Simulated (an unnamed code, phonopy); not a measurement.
# NaI: free energy at 0 K against volume, fitted and tested on a withheld row

System: NaI, 1 Na and 1 I in the cell, space group Fm-3m. From the study “Quasi-harmonic thermodynamics of NaI (Fm-3m)”.

Method: DFT LDA, scalar-relativistic, plane waves, PAW (unnamed code).

Results; the value marked ? is withheld:

```csv
volume (Å³/atom),free energy at 0 K (meV/atom)
30.669,1.47
31.131,1.41
31.759,2.66
32.319,?
32.888,8.26
33.468,12.58
```

Q: Fit the rows given and predict the free energy at 0 K at volume = 32.319 Å³/atom.

**Law.** Energy against volume follows the Birch–Murnaghan form, which is a polynomial in the Eulerian strain: second order (which fixes B′ at 4), a parabola in t = (V/32.319)^(−2/3) − 1. In symbols, E = c0 + c1 t + c2 t², with free energy at 0 K in meV/atom.

**Fit.** Least squares on 5 rows gives c0 = 4.928, c1 = -240.299 and c2 = 4017.06.

```csv
volume (Å³/atom),t,computed,fit,computed − fit
30.669,0.035553,1.47,1.462,0.008
31.131,0.025282,1.41,1.420,-0.010
31.759,0.011721,2.66,2.663,-0.003
32.888,-0.011568,8.26,8.245,0.015
33.468,-0.023021,12.58,12.589,-0.009
```

The slope vanishes at t = 0.02991, so the minimum lies at V = 32.319 × (1 + t)^(−3/2) = 30.92 Å³/atom. There B = V d²E/dV² = (4/9)(1 + t)² (d²E/dt²) / V = 19.6 GPa.

**Prediction.** At volume = 32.319 Å³/atom, t = 0, so the law predicts 4.928 meV/atom. The computed value is 4.93 meV/atom, within one unit of its last digit of the prediction. The row lies between fitted rows, so this is an interpolation. The miss is of the size of the rounding of the printed values.

Measured cost of this study's runs, whether or not they are used above (unnamed code, LDA, NaI, 2 atoms), all on 8 threads of Arm Neoverse V1, shared host:

| run | k-mesh | cutoff | q-mesh | runs | wall time |
| --- | --- | --- | --- | --- | --- |
| SCF | 6×6×6 | 420 eV | – | 1 | 0.37 s |
| cell relaxation | 6×6×6 | 420 eV | – | 2 | 0.71 to 1.5 s each |
| cell relaxation | 8×8×8 | 420 eV | – | 1 | 1.5 s |
| cell relaxation | 8×8×8 | 550 eV | – | 1 | 1.2 s |
| DFPT phonons and thermal expansion | 8×8×8 | 550 eV | 4×4×4 | 1 | 13 min |
| DFPT phonons and thermal expansion | 12×12×12 | 487.2 eV | 4×4×4 | 1 | 33 min |

[Logs are printed without paths, hosts, clocks, repeated set-up lines and the standing remarks that a program may print on its own settings, such as how far it seeks lower states.]

[Hosts, paths, dates, database ids (printed as entryN), source tags and the programs' standing remarks are cut or masked in the printed files.]

[A step with changed settings may run another functional than the one named; its input shows which.]
